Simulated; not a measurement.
## What other settings do to the phonons of NdH2 (Fm-3m)

Which inputs matter for the phonons of NdH2 (Fm-3m), and which break the run?

Main program and level: unnamed code; DFT PBEsol, scalar-relativistic, plane waves, PAW.

In doubt: a part-filled 4f shell, where there is one, can sit in one of many states, so energies may not be the lowest and differences between runs may mislead; derivatives with an open 4f shell can jump between states, which bears on forces and vibrations.

## Step 1: Set-up

The structure is cubic, space group Fm-3m (No. 225). Conventional cell: a = 5.424 Å, b = 5.424 Å, c = 5.424 Å, α = 90.00°, β = 90.00°, γ = 90.00°. Nearest to Nd lie 8 H at 2.35 Å. Nearest to H lie 4 Nd at 2.35 Å. Farther neighbours are not listed.

## Step 2: Linear response at the zone centre

The cell comes from relaxations at this level that are not shown. The zone centre comes first: it holds the modes that light can see, as far as symmetry allows. No field response is asked, since the mesh shows no gap.

input.yaml

```yaml
crystal:
  lattice:
    - [0.0, 2.7117735998, 2.7117735998]
    - [2.7117735998, 0.0, 2.7117735998]
    - [2.7117735998, 2.7117735998, 0.0]
  atoms:
    - { symbol: Nd, position: [0.0, 0.0, 0.0], spin: 3.44 }
    - { symbol: H, position: [0.25, 0.25, 0.25] }
    - { symbol: H, position: [0.75, 0.75, 0.75] }
kpoints:
  mp_grid: { grid: [16, 16, 16] }
hamiltonian:
  xc: pbesol
scf:
  occupations: { method: gaussian, width: 0.15 }
output:
  eigenvalues: true
  populations: true
magnetization:
  spin_polarized: true
phonons:
  method: dfpt
```

Command:

```sh
> dft run input.yaml --threads 4 --pin off --max-ram 14336MiB --backend cpu --events-out ev --progress --plain --runs-dir out
```

Numbers of over 12 decimals in the logs are rounded to 6 here.

The program printed:

```text
Nd: projections on atomic orbitals take those of the free atom [Kr 4d10] 4f4 5s2 5p6 5d0 6s2, of charge +0.00 (hamiltonian.pseudopotentials.projection_atoms); the dataset's partial waves leave at most 1.1e-3 of an orbital's norm unspanned inside its sphere
band count auto-derived: 17 (N_el = 16.0; filled up to band 8; 14 by the electrons, moments and atoms)
zone centre: on kpoints.mp_grid the ground state, and the responses unless they are solved on pairs of k-points, stand on 349 of the mesh's 4096 k-points, reduced under 8 symmetry operations, with k and −k counted as one. Each operation leaves every solved displacement unchanged or reverses it
Engine: dft, aarch64-unknown-linux-gnu
Pseudopotentials: kind: paw
Pseudopotential: Nd, paw, valence charge 14, recommended cutoff 420 eV (normal), Nd.paw
Pseudopotential: H, paw, valence charge 1, recommended cutoff 420 eV (normal), H.paw
Functional definition: PBEsol
  exchange = pbesol_x
  correlation = pbesol_c
Crystal: 3 atoms, lattice volume = 39.883 Å³
Basis set: ecut = 420 eV, 749 PW (Γ), exchange–correlation on 54×54×54 points (8 copies of the dense FFT grid, shifted against one another)
Bands: 17, of which v1, the nominal top of the filled ones, is band 8 counted from 1 (7 counted from 0)
Symmetry: 48 space group operations
Space group: Fm-3m (ITA 225), of the structure as read, at distance tolerance 3.4e-5 Å
Magnetic group: BNS 225.116 (UNI 1618), of the structure as read, at distance tolerance 3.4e-5 Å
k-points: 145 of 4096
Non-local potential: Nd, projectors of the file, l = 0: 3, l = 1: 2, l = 2: 2, l = 3: 3
Non-local potential: H, projectors of the file, l = 0: 2, l = 1: 1
PAW form: soft (Blöchl's): semilocal exchange-correlation on the pseudo side does not see the compensation charge
PAW frozen core: Nd, regenerated for the run's functional, and the local potential with it (the file was generated under x = pbe(κ = 0.804, μ = 0.219515), c = pbe(β = 0.066725))
PAW one-centre angular grid: Nd, 590 points (default); XC on 64 Gauss nodes
PAW one-centre angular grid: H, 110 points (default); XC on 64 Gauss nodes
Initial density: superposition of atomic densities (chi_scale 0.1, normalization cell, long waves kept (reshape's long-wave potential 0.00 eV rms))
Starting moments: Σ|m| = 3.44 μB on 1 of 3 sites
Initial wavefunctions: pseudopotential atomic-orbital guess
Functional: x = pbesol(κ = 0.804, μ = 0.123457), c = pbesol(β = 0.046)
SCF 1 converged in 11 iterations: F = -7268.781896 eV  dr2 = 5.33e-8
  greatest PAW one-centre occupation: 0.988 electrons in one spin orbital (limit 2), on the Nd atom at site 0 (counted from 0), in its partial waves of l = 0
Symmetry: 24 space group operations
k-points: 213 of 4096
Initial density: read from a saved state, or passed on in memory by an earlier SCF of this step, an earlier step, the calling program or the single point that the run made first
Starting moments: Σ|m| = 3.44 μB on 1 of 3 sites; this step starts from the density that it was given
Initial wavefunctions: those read from a saved state, or passed on in memory by an earlier step or the calling program
a single point of the input's cell can leave the moments in the input for a lower state (scf.lower_state_search): this run first made a single point of its cell. This run's own SCFs start from the density of the state that the single point found, with the moments in the input. The single point stayed on the moments in the input.
k-points: 349 of 4096 (irreducible under 8 space group operations, time reversal used)
Stability of the state it starts from, as read at its close in the collinear treatment: not read negative (Ritz values of 1 − χ₀K, real part plus size of imaginary part, from 0.55 to 0.73, by its mixing steps under the symmetry group of the SCF that read it); its run was given moments
iter 1 solved again at ethr=3.28e-8 eV; its pass at ethr=3.10e-3 eV (dr2=5.25e-6 eV) is discarded
SCF iter   1: F=—  HF=-7268.781896 eV  |F-HF|=—  |Δ(HF+E_count)|=         —  Δρ=1.75e-6 (↑1.75e-6 ↓8.72e-7)  dr2=9.15e-10  dr2_m=4.37e-10  M=3.694 μB ∫|m|=3.762 μB  β_m=0.65  ethr=3.28e-8  ⟨swp⟩=3.1  Hψ=86295  notcnv=0
preconditioner: auto → Kerker (q_TF=auto, 2.343 Å⁻¹)  [metal: Δε(μ)=0.004 eV  Ē_g=11.310 eV  σ=0.150 eV  W_gap=0.02  n_scr=14 (ndim 8)  ℏωp=22.0 eV  f_vac=0.000  D(μ)=2.35/eV (n_scr^D=14)]
spin=Collinear: Kerker preconditioning applied to the charge; magnetization (m = ρ↑ − ρ↓) channel mixes plain (no charge-response kernel on spin).
SCF iter   2: F=—  HF=-7268.781896 eV  |F-HF|=—  |Δ(HF+E_count)|=   2.71e-7  Δρ=1.05e-6 (↑1.05e-6 ↓5.94e-7)  dr2=5.04e-10  dr2_m=1.60e-10  M=3.694 μB ∫|m|=3.762 μB  β_m=0.65  ethr=5.72e-12  ⟨swp⟩=3.2  Hψ=21191  notcnv=0
SCF iter   3: F=—  HF=-7268.781896 eV  |F-HF|=—  |Δ(HF+E_count)|=   1.46e-9  Δρ=6.16e-7 (↑6.16e-7 ↓3.47e-7)  dr2=2.48e-10  dr2_m=4.40e-11  M=3.694 μB ∫|m|=3.762 μB  β_m=0.82  ethr=3.15e-12  ⟨swp⟩=2.0  Hψ=17166  notcnv=0
SCF iter   4: F=—  HF=-7268.781896 eV  |F-HF|=—  |Δ(HF+E_count)|=  5.46e-10  Δρ=1.93e-7 (↑1.93e-7 ↓1.19e-7)  dr2=3.32e-11  dr2_m=2.91e-12  M=3.695 μB ∫|m|=3.762 μB  β_m=0.91  ethr=1.55e-12  ⟨swp⟩=2.2  Hψ=18433  notcnv=0
SCF iter   5: F=—  HF=-7268.781896 eV  |F-HF|=—  |Δ(HF+E_count)|=  6.37e-12  Δρ=1.19e-7 (↑1.19e-7 ↓6.45e-8)  dr2=1.49e-11  dr2_m=1.31e-12  M=3.695 μB ∫|m|=3.762 μB  β_m=0.88  ethr=1.00e-12  ⟨swp⟩=2.9  Hψ=18535  notcnv=0
SCF iter   6: F=—  HF=-7268.781896 eV  |F-HF|=—  |Δ(HF+E_count)|=  7.28e-12  Δρ=4.35e-8 (↑4.35e-8 ↓2.94e-8)  dr2=2.25e-12  dr2_m=2.01e-13  M=3.695 μB ∫|m|=3.762 μB  β_m=0.94  ethr=1.00e-12  ⟨swp⟩=1.1  Hψ=11960  notcnv=0
SCF iter   7: F=-7268.781896 eV  HF=-7268.781896 eV  |F-HF|=0.00e0  |Δ(HF+E_count)|=    0.00e0  Δρ=7.65e-8 (↑7.65e-8 ↓6.38e-9)  dr2=2.13e-12  dr2_m=5.55e-13  M=3.695 μB ∫|m|=3.762 μB  ethr=1.00e-12  ⟨swp⟩=4.3  Hψ=40919  notcnv=0
SCF 2 converged in 7 iterations: F = -7268.781896 eV  dr2 = 2.13e-12
DFPT response loops at Γ: preconditioner auto → Kerker (q_TF=auto, 2.343 Å⁻¹) (partly filled bands, converged f_vac=0.000); β = 1.00, the filter's whole step (`scf.mixing.beta` (0.30) is not read by the response loops under this deck's `scf.mixing.preconditioner`; to damp them name `kerker` or `kerker_dos`, under which they read `scf.mixing.beta`, and type it under 1.00, their step now; both keys bind the ground state too); Broyden in place of MSR1
SCF converged after 7 iterations
Magnetization: 3.6945 μB (9.8473 up, 6.1527 down)
Absolute magnetization: 3.7624 μB (∫|ρ↑−ρ↓|, with the PAW one-centre terms)
Spin contamination: 0.0059 ħ² per cell (⟨S²⟩ above its minimum at these occupations)
Per-site moments (μB) at R_I (Å): [(3.125949, 0.968742), (0.00836676, 0.968742), (0.00836676, 0.968742)]
Free energy (F): -7268.781896 eV
Harris-Foulkes:  -7268.781896 eV  (|F-HF|=0.00e0)
Internal energy: -7268.755512 eV  (E = F + TS)
E sigma→0 (E₀):  -7268.768704 eV
Entropy (-TS):   -0.026384 eV (-8.795 meV/atom)
Fermi energy:    10.225393 eV
--- Per-component energies (eV) ---
  E_band       = -32.268647
  E_kinetic    = 387.366516
  E_local      = -802.968689  (includes V_loc(G=0)·N_el)
  E_nonlocal   = 53.570299
  E_hartree    = 312.605372
  E_xc         = -240.972156
  E_vxc        = -265.408133  (∫ρ·V_xc dr)
  E_paw        = -5711.094220  (= ΣΔE_a)
  E_vpaw       = -30.037087  (= ΣTr[D̂ρ^β])
  E_aug_tail   = -0.002344  (compensation charges beyond the density's cutoff)
  E_ewald      = -1267.628471
  E_core_change = 0.368182  (= ΣΔE_core)
  E_smearing   = -0.026384  (= −TS)
  E_closure    = 0.000000  (closes the sum)
  Σ components = -7268.781896   (vs F -7268.781896, Δ=0.00e0)
--- Band table (eV; the first three rows and the last of 698) ---
  k-point 0 ↑: bands = [... 4 lower, 3.4093, 8.1981, 10.1061, 10.1061, 10.1061, 10.3683, 10.3683, 10.3683, ... 5 higher]
  k-point 1 ↑: bands = [... 4 lower, 3.5025, 8.0651, 10.0878, 10.0878, 10.1064, 10.3602, 10.3720, 10.3720, ... 5 higher]
  k-point 2 ↑: bands = [... 4 lower, 3.7652, 7.7471, 10.0437, 10.0437, 10.1072, 10.3373, 10.3837, 10.3837, ... 5 higher]
  k-point 348 ↓: bands = [... 4 lower, 6.8450, 6.8450, 10.3663, 12.1298, 12.2421, 12.3008, 12.3304, 12.3304, ... 5 higher]
--- Phonons (Γ-DFPT): 2 representative perturbations + reference, on 349 of 4096 k-points (Σ response iterations 6) ---
  k mesh reduced under 8 symmetry operations, with k and −k counted as one. Each operation leaves every solved displacement unchanged or reverses it
  ASR residual: 2.714e-5 → 0.000e0 eV/Å²; symmetrization residual: 2.582e-7 eV/Å²
  ASR residual per site (eV/Å²): 2.71e-5 4.33e-6 4.33e-6
  Γ frequencies (cm⁻¹): 0.00 0.00 0.00 864.25 864.25 864.25 997.98 997.98 997.98
  non-analytic LO–TO correction: not included (Born effective charges unavailable; polar crystals: no LO–TO splitting at Γ)
--- Löwdin populations: 3 sites ---
  site symbol       q [e]    m [muB]
     0     Nd     13.8315     3.7443
     1      H      1.0748    -0.0302
     2      H      1.0748    -0.0302
  spilling = 0.001188 (of n_electrons = 16.000000)
```

Elapsed: 39 s, on 4 threads of Arm Neoverse V2, shared host; peak memory 1.4 GiB; 2.4 min of CPU time.

The column dr2 measures how far the density is from self-consistency, as an energy; F and HF (Harris–Foulkes) agree once it is small.

This step gave:

```yaml
magnetization: 3.695 μB
absolute_magnetization: 3.762 μB
site_moments: 3.126, 0.008367, 0.008367 μB
volume_per_atom: 13.29 Å³
gap_on_the_k_mesh: 0 eV
sum_rule_residual_before_enforcement: 2.71e-5 eV/Å²
point_group: m-3m
highest_optical_mode_at_the_zone_centre_no_lo_to_term: 998.0 cm⁻¹
lowest_optical_zone_centre_mode: 864.2 cm⁻¹
```

Patterns of degenerate modes are one choice out of their space. The modes at Γ (shares of kinetic energy by element, %):

```csv
mode,frequency (cm⁻¹),symmetry,Nd %,H %
1,0.0,acoustic,99,1
2,0.0,acoustic,99,1
3,0.0,acoustic,99,1
4,864.2,T1u,1,99
5,864.2,T1u,1,99
6,864.2,T1u,1,99
7,998.0,T2g,0,100
8,998.0,T2g,0,100
9,998.0,T2g,0,100
```

Displacements in mode 6 (864.2 cm⁻¹), the largest set to 1:
```
Nd1 -0.01  0.00  0.00
H2   1.00  0.00  0.00
H3   1.00  0.00  0.00
```

Displacements in mode 7 (998.0 cm⁻¹), the largest set to 1:
```
Nd1  0.00  0.00  0.00
H2  -0.15  0.23  1.00
H3   0.15 -0.23 -1.00
```

Before it was imposed, the acoustic sum rule was missed by 2.7e-5 eV/Å². Small misses are needed for a sound result but don't prove that mesh and cutoff are converged. The lowest optical mode is real, 864 cm⁻¹.

## Step 3: Response at finite wavevector

Stability and thermal properties need the whole zone. Linear response on a 4×4×4 q mesh gives force constants as far as a supercell of that size would.

input.yaml, as its differences from that of step 2:

```diff
@@ -22 +22,8 @@
   method: dfpt
+  qmesh: [4, 4, 4]
+  temperatures: { t_max: 1000, t_step: 50 }
+  qpath:
+    path:
+      - [[0.0, 0.0, 0.0], [0.5, 0.0, 0.5], [0.625, 0.25, 0.625]]
+      - [[0.375, 0.375, 0.75], [0.0, 0.0, 0.0], [0.5, 0.5, 0.5], [0.5, 0.25, 0.75], [0.5, 0.0, 0.5]]
+    npoints: 10
```

The program printed:

```text
Warning: phonons: the dynamical matrix that this run interpolates holds no multipole term above the dipole-dipole one, and a site of this crystal is no centre of inversion, so its interpolated transverse optical and acoustic branches and sound speeds can stay off near Gamma, and the density of states and the thermodynamics with them. What a run solves at a wave vector of phonons.qpoints, Gamma apart, where the deck admits one, is free of this, and under fd what a larger phonons.supercell samples
[...]
Crystal: 3 atoms, lattice volume = 39.883 Å³
Basis set: ecut = 420 eV, 749 PW (Γ), exchange–correlation on 54×54×54 points (8 copies of the dense FFT grid, shifted against one another)
Bands: 17, of which v1, the nominal top of the filled ones, is band 8 counted from 1 (7 counted from 0)
Symmetry: 48 space group operations
[...]
k-points: 145 of 4096
[...]
Starting moments: Σ|m| = 3.44 μB on 1 of 3 sites
[...]
SCF 1 converged in 11 iterations: F = -7268.781896 eV  dr2 = 5.33e-8
[...]
Symmetry: 24 space group operations
k-points: 213 of 4096
[...]
SCF iter   1: F=—  HF=-7268.781896 eV  |F-HF|=—  |Δ(HF+E_count)|=         —  Δρ=1.62e-6 (↑1.62e-6 ↓8.62e-7)  dr2=7.70e-10  dr2_m=3.96e-10  M=3.694 μB ∫|m|=3.762 μB  β_m=0.65  ethr=3.72e-8  ⟨swp⟩=3.1  Hψ=35871  notcnv=0
eigensolver tolerance schedule: the retry pair's looser diagonalisation over-reported the residual by 7724.12 of it (diagonalisation noise at 0.10 of the residual, at the tolerance the schedule requests for it); recorded, not acted on — ethr = c·dr2/N_el stays at c = 1.0e-1
[...]
SCF iter   2: F=—  HF=-7268.781896 eV  |F-HF|=—  |Δ(HF+E_count)|=   1.61e-7  Δρ=1.11e-6 (↑1.11e-6 ↓5.93e-7)  dr2=5.68e-10  dr2_m=1.72e-10  M=3.694 μB ∫|m|=3.762 μB  β_m=0.65  ethr=4.81e-12  ⟨swp⟩=3.3  Hψ=8995  notcnv=0
[...]
SCF iter   7: F=-7268.781896 eV  HF=-7268.781896 eV  |F-HF|=2.73e-12  |Δ(HF+E_count)|=  2.73e-12  Δρ=9.18e-8 (↑9.18e-8 ↓9.17e-9)  dr2=3.38e-12  dr2_m=7.80e-13  M=3.695 μB ∫|m|=3.762 μB  ethr=1.00e-12  ⟨swp⟩=4.3  Hψ=16913  notcnv=0
SCF 2 converged in 7 iterations: F = -7268.781896 eV  dr2 = 3.38e-12
[...]
SCF iter   3: F=-7268.781896 eV  HF=-7268.781896 eV  |F-HF|=5.46e-12  |Δ(HF+E_count)|=  2.73e-12  Δρ=6.93e-8 (↑6.93e-8 ↓2.96e-8)  dr2=4.30e-12  dr2_m=2.40e-13  M=3.695 μB ∫|m|=3.762 μB  ethr=1.00e-12  ⟨swp⟩=2.4  Hψ=13925  notcnv=0
SCF 3 converged in 3 iterations: F = -7268.781896 eV  dr2 = 4.30e-12
phonons: the bands overlap, so this run is a metal and interpolates without the dipole-dipole term. If the crystal is really an insulator or semiconductor, its LO-TO splitting is missing
NSCF: frozen V_eff on 145 k-points
WARN: eigensolver did not converge in 4 slots of this pass, the one above among them; of largest residual over every band (σ=↑ k=141): 1 band(s) unlocked (lowest unlocked band 16, counted from 0; max residual 3.50e-4 eV among the unlocked bands, 3.50e-4 eV over every band); of lowest unlocked band (σ=↑ k=134): band 16
[...]
DFPT response loops at q = (0, 0, 0) (fractional): preconditioner auto → Kerker (q_TF=auto, 2.343 Å⁻¹) (partly filled bands, converged f_vac=0.000); β = 1.00, the filter's whole step (`scf.mixing.beta` (0.30) is not read by the response loops under this deck's `scf.mixing.preconditioner`; to damp them name `kerker` or `kerker_dos`, under which they read `scf.mixing.beta`, and type it under 1.00, their step now; both keys bind the ground state too); Broyden in place of MSR1
[...]
SCF converged after 7 iterations
Magnetization: 3.6945 μB (9.8473 up, 6.1527 down)
Absolute magnetization: 3.7624 μB (∫|ρ↑−ρ↓|, with the PAW one-centre terms)
[...]
Per-site moments (μB) at R_I (Å): [(3.125949, 0.968742), (0.00836676, 0.968742), (0.00836676, 0.968742)]
Free energy (F): -7268.781896 eV
[...]
Internal energy: -7268.755512 eV  (E = F + TS)
E sigma→0 (E₀):  -7268.768704 eV
Entropy (-TS):   -0.026384 eV (-8.795 meV/atom)
Fermi energy:    10.225393 eV
[...]
--- Band table (eV; the first three rows and the last of 290) ---
  k-point 0 ↑: bands = [... 4 lower, 3.4093, 8.1981, 10.1061, 10.1061, 10.1061, 10.3683, 10.3683, 10.3683, ... 5 higher]
  k-point 1 ↑: bands = [... 4 lower, 3.5025, 8.0651, 10.0878, 10.0878, 10.1064, 10.3602, 10.3720, 10.3720, ... 5 higher]
  k-point 2 ↑: bands = [... 4 lower, 3.7652, 7.7471, 10.0437, 10.0437, 10.1072, 10.3373, 10.3837, 10.3837, ... 5 higher]
  k-point 144 ↓: bands = [... 4 lower, 6.8450, 6.8450, 10.3663, 12.1298, 12.2421, 12.3008, 12.3304, 12.3304, ... 5 higher]
--- Phonons (Γ-DFPT): 2 representative perturbations + reference (Σ response iterations 6) ---
  ASR residual: 3.301e-5 → 0.000e0 eV/Å²; symmetrization residual: 2.139e-7 eV/Å²
  ASR residual per site (eV/Å²): 3.30e-5 2.44e-6 2.44e-6
  Γ frequencies (cm⁻¹): 0.00 0.00 0.00 864.25 864.25 864.25 997.98 997.98 997.98
--- Phonons (arbitrary-q DFPT): 8 irreducible q on the 4×4×4 mesh ---
  q = [0.0000, 0.0000, 0.0000] (star 1, of the zone-centre solve; hermiticity 7.83e-8, symmetrization 1.48e-12): -0.00 0.00 0.00 864.25 864.25 864.25 997.98 997.98 997.98
  q = [0.0000, 0.0000, 0.2500] (star 8, 2 solved perturbations on 2176 of 4096 k-point pairs; hermiticity 7.15e-8, symmetrization 1.46e-13): 52.53 52.53 98.40 863.36 863.36 918.16 952.22 982.84 982.84
[...]
q = [0.0000, 0.2500, 0.2500] (star 6, 4 solved perturbations in 3616 linear systems a pass and spin channel, the states on 1160 of 4096 k-point pairs; hermiticity 6.82e-8, symmetrization 1.16e-13): 75.88 75.88 99.61 868.88 868.88 930.16 935.38 972.29 972.29
[...]
sum rule: each row above includes the acoustic sum rule's correction from the zone centre's row sums; it moved no ω² by more than (0.81 cm⁻¹)²
  mesh force constants: q→R imaginary residual 1.94e-18; ASR residual 3.301e-5 → 0.000e0 eV/Å²; symmetrization residual 2.665e-15 eV/Å²
  interpolated dispersion: 62 rows × 9 modes
  density of states and harmonic sums: on the 20×20×20 q-mesh, interpolated from the force constants of a 4×4×4 supercell (no non-analytic term)
  largest difference from the sums on the solved wave vectors: F 1.31e-2 eV, S 1.71e-5 and C_V 4.01e-6 eV/K
  zero-point energy: 0.360842 eV/cell   skipped modes (ω ≤ 0): 3   left out of the sums: 4.17e-5 of the cell's modes: C_V's classical limit lies that fraction below 3 k_B per atom; for a crystal, a wire or a layer, F and S can be off by more, and a phonons.interpolated_qmesh denser along its periods is the remedy for the sampling
--- Löwdin populations: 3 sites ---
  site symbol       q [e]    m [muB]
     0     Nd     13.8315     3.7443
     1      H      1.0748    -0.0302
     2      H      1.0748    -0.0302
  spilling = 0.001188 (of n_electrons = 16.000000)
```

Wall time 15 min (4 threads); peak memory 9 GiB.

Numbers from this step:

| Item | Value |
| --- | --- |
| sum-rule residual before enforcement | 3.30e-5 eV/Å² |
| lowest frequency on the path | 0 cm⁻¹ |
| highest frequency on the path or at a solved wavevector | 998.2 cm⁻¹ |
| mean frequency | 646.8 cm⁻¹ |
| Debye temperature (second moment) | 1403 K |
| logarithmic mean frequency | 430.5 cm⁻¹ |
| lowest mode on the q mesh (acoustic modes at Γ apart) | 52.53 cm⁻¹ |
| zero-point energy per atom | 120.3 meV |
| heat capacity at 300 K | 12.18 J/(mol atoms K) |
| vibrational entropy at 300 K | 16.11 J/(mol atoms K) |
| edges of the widest gap between branches, on path and mesh | 147.5, 854.5 cm⁻¹ |

Frequencies (cm⁻¹) solved at each irreducible wavevector; negative means imaginary. Frequencies by wavevector, by row:

```csv
q in reciprocal lattice units,star,mode 1,mode 2,mode 3,mode 4,mode 5,mode 6,mode 7,mode 8,mode 9
0 0 0,1,0,0,0,864.2,864.2,864.2,998,998,998
0 0 0.25,8,52.5,52.5,98.4,863.4,863.4,918.2,952.2,982.8,982.8
0 0 -0.5,4,73.9,73.9,136.4,869.5,869.5,889,968.6,968.6,970.5
0 0.25 0.25,6,75.9,75.9,99.6,868.9,868.9,930.2,935.4,972.3,972.3
0 0.25 -0.5,24,90.6,102,132.3,874.6,878.6,891.9,939.4,952.2,978.5
0 0.25 -0.25,12,71.7,105.7,116.2,873.6,873.8,905.9,946.9,963.4,964
0 -0.5 -0.5,3,107.4,107.4,147.5,854.5,890.8,890.8,933.6,933.6,998.2
0.25 -0.5 -0.25,6,92,128.6,128.6,860.1,900.5,913.6,913.6,922.6,983.5
```

Symmetry leaves 8 wavevectors to solve. The lowest mode among them, the acoustic zeros apart, lies at q = (0, 0, 0.25) and is real, 52.5 cm⁻¹.

(Continued in part 2 of 2.)

[Logs are printed without paths, hosts, clocks, repeated set-up lines and the standing remarks that a program may print on its own settings, such as how far it seeks lower states.]

[Hosts, paths, dates, database ids (printed as entryN), source tags and the programs' standing remarks are cut or masked in the printed files.]
